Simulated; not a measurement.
**How GaAs absorbs and reflects light**

Aim: the dielectric function of GaAs, and the optical constants that follow from it.

Method: DFT, PBE, plane-wave PAW, default files, scalar-relativistic, independent-particle optical response without local fields.

**Measured values to reproduce.**

“Evidence of valence band perturbations in GaAsN/GaAs(001): A combined variable-angle spectroscopic ellipsometry and modulated photoreflectance investigation” (2008, arxiv:0805.2212) reports for GaAs, zincblende, by variable-angle spectroscopic ellipsometry, parametric critical-point fit (semi-insulating GaAs(001) reference substrate with native oxide, 300 K): band gap (direct gap E0 at Gamma from ellipsometry) 1.412 ± 0.01 eV.

## 1. Starting point

The structure is cubic, space group F-43m (No. 216). The conventional cell has a = 5.654 Å, b = 5.654 Å, c = 5.654 Å, α = 90.00°, β = 90.00°, γ = 90.00°. As has 4 Ga at 2.45 Å nearest. Nearest to Ga lie 4 As at 2.45 Å. Farther neighbours are not listed.

Coordinates:

```cif
data_structure
_symmetry_space_group_name_H-M 'P 1'
_symmetry_Int_Tables_number 1
_cell_length_a 3.9978
_cell_length_b 3.9978
_cell_length_c 3.9978
_cell_angle_alpha 60.000
_cell_angle_beta 60.000
_cell_angle_gamma 60.000
_cell_volume 45.18
loop_
_atom_site_label
_atom_site_type_symbol
_atom_site_fract_x
_atom_site_fract_y
_atom_site_fract_z
_atom_site_occupancy
As1 As 0.75000 0.75000 0.75000 1
Ga2 Ga 0.00000 0.00000 0.00000 1
```

## 2. Ground state and bands

First the ground state: is it a metal or has it a gap?

This step: DFT, PBE, plane-wave PAW, default files, scalar-relativistic, ground state.

Contents of input.yaml:

```yaml
crystal:
  lattice:
    - [0.0, 2.82685, 2.82685]
    - [2.82685, 0.0, 2.82685]
    - [2.82685, 2.82685, 0.0]
  atoms:
    - { symbol: As, position: [0.75, 0.75, 0.75] }
    - { symbol: Ga, position: [0.0, 0.0, 0.0] }
kpoints:
  mp_grid: { grid: [7, 7, 7] }
  band_path:
    path:
      - [[0.0, 0.0, 0.0], [0.5, 0.0, 0.5], [0.5, 0.25, 0.75], [0.375, 0.375, 0.75], [0.0, 0.0, 0.0], [0.5, 0.5, 0.5], [0.625, 0.25, 0.625], [0.5, 0.25, 0.75], [0.5, 0.5, 0.5], [0.375, 0.375, 0.75]]
      - [[0.625, 0.25, 0.625], [0.5, 0.0, 0.5]]
    npoints: 6
scf:
  occupations: { method: fermi_dirac, width: 0.05 }
  n_extra_bands: 6
hamiltonian:
  xc: pbe
  pseudopotentials: { kind: paw }
output:
  forces: true
  stress: true
  populations: true
  write_bands: true
  write_density: true
  write_potential: true
  elf: true
  volumetric_format: npy
```

Run with:

```console
> dft run input.yaml --threads 4 --pin off --max-ram 8192MiB --backend cpu --events-out ev --progress --plain --runs-dir out
```

Numbers of over 12 decimals in the logs are rounded to 6 here.

The log of the run:

```text
scf.n_extra_bands = 6 over 14 filled bands (N_el = 28.0): the run solves 20 bands
Engine: dft, x86_64-unknown-linux-gnu
Pseudopotentials: kind: paw
Pseudopotential: As, paw, valence charge 15, recommended cutoff 420 eV (normal), As.paw
Pseudopotential: Ga, paw, valence charge 13, recommended cutoff 420 eV (normal), Ga.paw
Functional definition: PBE
  parameter kappa = 0.804
  parameter beta = 0.066725
  exchange = pbe_x(kappa = kappa, mu = beta*pi^2/3)
  correlation = pbe_c(beta = beta)
Crystal: 2 atoms, lattice volume = 45.179 Å³
Basis set: ecut = 420 eV, 893 PW (Γ), exchange–correlation on 54×54×54 points (8 copies of the dense FFT grid, shifted against one another)
Bands: 20, of which v1, the nominal top of the filled ones, is band 14 counted from 1 (13 counted from 0)
Symmetry: 24 space group operations
Space group: F-43m (ITA 216), of the structure as read, at distance tolerance 3.6e-5 Å
k-points: 20 of 343 (time reversal used)
Non-local potential: As, projectors of the file, l = 0: 2, l = 1: 2, l = 2: 3, l = 3: 1
Non-local potential: Ga, projectors of the file, l = 0: 2, l = 1: 2, l = 2: 3, l = 3: 1
PAW form: soft (Blöchl's): semilocal exchange-correlation on the pseudo side does not see the compensation charge
PAW one-centre angular grid: As, 590 points (default); XC on 64 Gauss nodes
PAW one-centre angular grid: Ga, 590 points (default); XC on 64 Gauss nodes
Initial density: superposition of atomic densities (neutral atoms: chi_scale 0, normalization atom), corrected by the library's trained network
Initial wavefunctions: pseudopotential atomic-orbital guess
Functional: x = pbe(κ = 0.804, μ = 0.219515), c = pbe(β = 0.066725)
SCF iter   1: F=—  HF=-8639.829208 eV  |F-HF|=—  |Δ(HF+E_count)|=         —  Δρ=1.73e-3  dr2=2.13e-3  ethr=1.77e-3  ⟨swp⟩=5.7  Hψ=1904  notcnv=0  defer=1
preconditioner: auto → none  [insulator: Δε(μ)=0.507 eV  Ē_g=17.210 eV  σ=0.050 eV  W_gap=0.99  n_scr=14 (ndim 8)  ℏωp=23.4 eV  f_vac=0.086  D(μ)=0.00/eV (n_scr^D=0)  ε∞_Penn≈2.9]
SCF iter   2: F=—  HF=-8639.828374 eV  |F-HF|=—  |Δ(HF+E_count)|=   8.34e-4  Δρ=9.81e-4  dr2=3.76e-4  ethr=7.61e-6  ⟨swp⟩=2.0  Hψ=758  notcnv=0  defer=21
SCF iter   3: F=—  HF=-8639.828220 eV  |F-HF|=—  |Δ(HF+E_count)|=   1.55e-4  Δρ=2.63e-4  dr2=4.08e-5  ethr=1.34e-6  ⟨swp⟩=2.0  Hψ=550  notcnv=0  defer=21
SCF iter   4: F=—  HF=-8639.828241 eV  |F-HF|=—  |Δ(HF+E_count)|=   2.10e-5  Δρ=1.03e-4  dr2=4.92e-6  ethr=1.46e-7  ⟨swp⟩=2.0  Hψ=450  notcnv=0  defer=21
SCF iter   5: F=—  HF=-8639.828247 eV  |F-HF|=—  |Δ(HF+E_count)|=   6.15e-6  Δρ=2.12e-5  dr2=2.13e-7  ethr=1.76e-8  ⟨swp⟩=3.0  Hψ=645  notcnv=0  defer=21
SCF iter   6: F=-8639.828247 eV  HF=-8639.828247 eV  |F-HF|=3.35e-8  |Δ(HF+E_count)|=   2.22e-7  Δρ=6.53e-6  dr2=1.47e-8  ethr=3.57e-10  ⟨swp⟩=10.8  Hψ=2878  notcnv=0
SCF 1 converged in 6 iterations: F = -8639.828247 eV  dr2 = 1.47e-8
  greatest PAW one-centre occupation: 0.999 electrons in one spin orbital (limit 2), on the As atom at site 0 (counted from 0), in its partial waves of l = 2
NSCF: frozen V_eff on 62 k-points
SCF converged after 6 iterations
Free energy (F): -8639.828247 eV
Harris-Foulkes:  -8639.828247 eV  (|F-HF|=3.35e-8)
Internal energy: -8639.828211 eV  (E = F + TS)
E sigma→0 (E₀):  -8639.828229 eV
Entropy (-TS):   -0.000036 eV (-0.018 meV/atom)
Fermi energy:    8.471841 eV
--- Per-component energies (eV) ---
  E_band       = -311.889148
  E_kinetic    = 219.505931
  E_local      = -3915.596564  (includes V_loc(G=0)·N_el)
  E_nonlocal   = -245.753488
  E_hartree    = 1973.549091
  E_xc         = -148.492374
  E_vxc        = -137.528001  (∫ρ·V_xc dr)
  E_paw        = -3824.312883  (= ΣΔE_a)
  E_vpaw       = -179.612036  (= ΣTr[D̂ρ^β])
  E_aug_tail   = -0.000138  (compensation charges beyond the density's cutoff)
  E_ewald      = -2698.727786
  E_smearing   = -0.000036  (= −TS)
  E_closure    = 0.000000  (closes the sum)
  Σ components = -8639.828247   (vs F -8639.828247, Δ=0.00e0)
--- Forces (eV/Å), atoms counted from 1 ---
  atom   1  As     0.00000000     0.00000000    -0.00000000
  atom   2  Ga    -0.00000000     0.00000000    -0.00000000
  max |Σ_I F_I| component: 1.85e-16 eV/Å
--- Stress (GPa, compression-positive) ---
        3.261502      -0.000000      -0.000000
       -0.000000       3.261502       0.000000
       -0.000000       0.000000       3.261502
  P = ⅓ Tr σ = 3.2615 GPa (32.615 kbar)
--- Band table (eV; the first three rows and the last of 20) ---
  k-point 0: bands = [... 10 lower, -4.5414, 8.1864, 8.1864, 8.1864, 8.7012, 11.9238, 11.9238, 11.9238, ... 2 higher]
  k-point 1: bands = [... 10 lower, -4.3039, 5.9024, 7.8905, 7.8905, 9.8150, 12.3563, 12.3563, 12.5738, ... 2 higher]
  k-point 2: bands = [... 10 lower, -3.6593, 3.4901, 7.3937, 7.3937, 9.5335, 12.8585, 12.8585, 14.7255, ... 2 higher]
  k-point 19: bands = [... 10 lower, -2.0633, 1.6116, 4.3822, 5.4189, 11.4985, 13.4049, 14.2026, 14.8819, ... 2 higher]
--- Löwdin populations: 2 sites ---
  site symbol       q [e]
     0     As     15.0142
     1     Ga     12.9448
  spilling = 0.001467 (of n_electrons = 28.000000)
```

Elapsed: 0.85 s, on 4 threads of Intel Xeon Platinum 8488C (Sapphire Rapids), shared host; peak memory 0.38 GiB.

This step gave:

| Item | Value |
| --- | --- |
| free energy | -8639.8282 eV |
| Fermi energy | 8.472 eV |
| gap by band count | 0.5149 eV |
| electrons | 28 |
| symmetry operations | 24 |
| pressure | 3.262 GPa |
| volume | 45.18 Å³ |
| gap on the path | 0.5149 eV |
| least direct gap on the path | 0.5149 eV |

There is a gap, 0.51 eV on the path, so no carriers' term is needed. The cell is left with a pressure of 3.3 GPa, as it stands unrelaxed at this level.

The electronic bands at the labelled points (eV, zero at the Fermi level; v1 is the highest filled band, c1 the lowest empty one):

| point | v4 | v3 | v2 | v1 | c1 | c2 | c3 | c4 |
| --- | --- | --- | --- | --- | --- | --- | --- | --- |
| Γ | -13.01 | -0.28 | -0.28 | -0.28 | 0.23 | 3.45 | 3.45 | 3.45 |
| halfway | -12.09 | -4.37 | -1.97 | -1.97 | 1.70 | 2.98 | 6.33 | 6.33 |
| X | -10.51 | -7.10 | -2.96 | -2.96 | 1.18 | 1.38 | 9.89 | 9.89 |
| halfway | -10.48 | -7.01 | -3.42 | -3.33 | 2.28 | 2.48 | 7.86 | 8.07 |
| W | -10.45 | -6.91 | -3.82 | -3.62 | 4.34 | 4.44 | 5.13 | 5.76 |
| halfway | -10.51 | -6.91 | -4.04 | -3.06 | 2.67 | 4.42 | 6.36 | 6.76 |
| K | -10.55 | -6.91 | -4.14 | -2.54 | 1.68 | 4.35 | 7.67 | 7.78 |
| halfway | -12.00 | -4.84 | -2.73 | -0.96 | 2.40 | 4.48 | 4.53 | 5.36 |
| Γ | -13.01 | -0.28 | -0.28 | -0.28 | 0.23 | 3.45 | 3.45 | 3.45 |
| halfway | -12.32 | -4.42 | -0.96 | -0.96 | 1.17 | 4.32 | 4.32 | 5.67 |
| L | -11.25 | -6.92 | -1.43 | -1.43 | 0.72 | 4.36 | 4.36 | 7.47 |
| halfway | -10.99 | -6.79 | -3.29 | -1.91 | 2.10 | 4.40 | 5.58 | 7.29 |
| U | -10.55 | -6.91 | -4.14 | -2.54 | 1.68 | 4.35 | 7.67 | 7.78 |
| halfway | -10.51 | -6.91 | -4.04 | -3.06 | 2.67 | 4.42 | 6.36 | 6.76 |
| W | -10.45 | -6.91 | -3.82 | -3.62 | 4.34 | 4.44 | 5.13 | 5.76 |
| halfway | -10.91 | -6.77 | -3.51 | -2.22 | 2.74 | 3.89 | 6.06 | 7.41 |
| L | -11.25 | -6.92 | -1.43 | -1.43 | 0.72 | 4.36 | 4.36 | 7.47 |
| halfway | -10.99 | -6.79 | -3.29 | -1.91 | 2.10 | 4.40 | 5.58 | 7.29 |
| K | -10.55 | -6.91 | -4.14 | -2.54 | 1.68 | 4.35 | 7.67 | 7.78 |
| jump to U | -10.55 | -6.91 | -4.14 | -2.54 | 1.68 | 4.35 | 7.67 | 7.78 |
| halfway | -10.50 | -7.05 | -3.48 | -2.85 | 1.37 | 2.29 | 8.92 | 9.13 |
| X | -10.51 | -7.10 | -2.96 | -2.96 | 1.18 | 1.38 | 9.89 | 9.89 |

The electronic bands as a text plot (rows in eV, shown from -8.3 to 6.2 only):

```
    5.9 |            ++   +           +          ++ ++
    5.3 |             +    +++++            +++   ++  +    ++
    4.7 |  ++         ++     ++        +  ++     +++   + ++
    4.1 | +          ++ ++     +++  +++ +++++  ++ ++++++++++ +
    3.5 |+           +         +++++             +  +         +
    2.9 | ++++      +  +                             +
    2.3 |  ++ ++          ++++++            ++  +     +    ++  +
    1.7 | +  +  + ++    ++                 +  ++          +  ++ +
    1.1 |     +++++             ++ +++++  +            + +     ++
    0.5 |+                        +     ++              +
   -0.1 |*                      ****
   -0.7 | *                  *****  ***
   -1.3 | ***              **      *   ****            ***
   -1.9 |    *            *    ***        ****       *** ****
   -2.5 |     **        **   **            *  ***   * *   *  **
   -3.1 |  **   ****   *       *    **      *    * *       *   **
   -3.7 |           ****   **                *   *****      * **
   -4.4 |    *          ***           *       ***            *
   -5.0 |                    **
   -5.6 |     **                       *
   -6.2 |                  **
   -6.8 |       *  ********             ************************
   -7.4 |        **                                             *
   -8.0 |
         Γ       X    W  K        Γ      L     U  W     L   K|U X
```

Electrostatic potential energy in the ac plane of a cell with a along [110], b along [-110] and c along [001] of the cube at fractional y = 0.000, with atoms of As and Ga within 0.2 Å of it. With pseudopotentials it is smooth inside the atoms' cores, unlike the true potential.

Ten even steps from '_' (-15 eV) to '@' (12 eV), each cell a mean:
```
____--##@@@@@@%%++________--##@@@@@@%%++____
__::**%%@@@@@@@@##--..__::**%%@@@@@@@@##--..
++##%%@@@@@@@@@@%%##**++##%%@@@@@@@@@@%%##**
%%@@@@@@@@@@@@@@@@@@%%%%@@@@@@@@@@@@@@@@@@%%
@@@@@@@@@@@@@@@@@@@@@@@@@@@@@@@@@@@@@@@@@@@@
@@@@@@@@@@@@@@@@@@@@@@@@@@@@@@@@@@@@@@@@@@@@
@@@@@@@@@@@@@@@@@@@@@@@@@@@@@@@@@@@@@@@@@@@@
@@@@@@@@%%%%%%@@@@@@@@@@@@@@@@%%%%%%@@@@@@@@
@@@@@@%%++====##%%@@@@@@@@@@%%++====##%%@@@@
@@@@%%==::++==--##@@@@@@@@%%==::++==--##@@@@
@@@@##::##@@@@--++%%@@@@@@##::##@@@@--++%%@@
%%%%##::##@@@@--++%%%%%%%%##::##@@@@--++%%%%
--==**==--++==--****----==**==--++==--****--
____==**++====****::______==**++====****::__
____::##%%%%%%%%++________::##%%%%%%%%++____
```

Valence density in the ac plane of a cell with a along [110], b along [-110] and c along [001] of the cube at fractional y = 0.000, with atoms of As and Ga within 0.2 Å of it. It is the smooth field of the valence electrons, not physical close to the nuclei.

Ten steps, logarithmic in the rise over the least value, from '_' (0 e/Å³) to '@' (34 e/Å³), each cell a mean:
```
%%++::__________..--##%%++::__________..--##
==::..____________..--==::..____________..--
....________________......________________..
____________________________________________
____________________________________________
____________________________________________
____________________________________________
____________________________________________
______....::....____________....::....______
______..--++==::..__________..--++==::..____
____..::**@@%%==..________..::**@@%%==..____
__....--**@@%%==::..____....--**@@%%==::..__
::....::==++++::....::::....::==++++::....::
**--::....::::....::++**--::....::::....::++
@@**::............==%%@@**::............==%%
```

(Part 1 of 2 ends here.)

[Logs are printed without paths, hosts, clocks, repeated set-up lines and the standing remarks that a program may print on its own settings, such as how far it seeks lower states.]

[Hosts, paths, dates, database ids (printed as entryN), source tags and the programs' standing remarks are cut or masked in the printed files.]
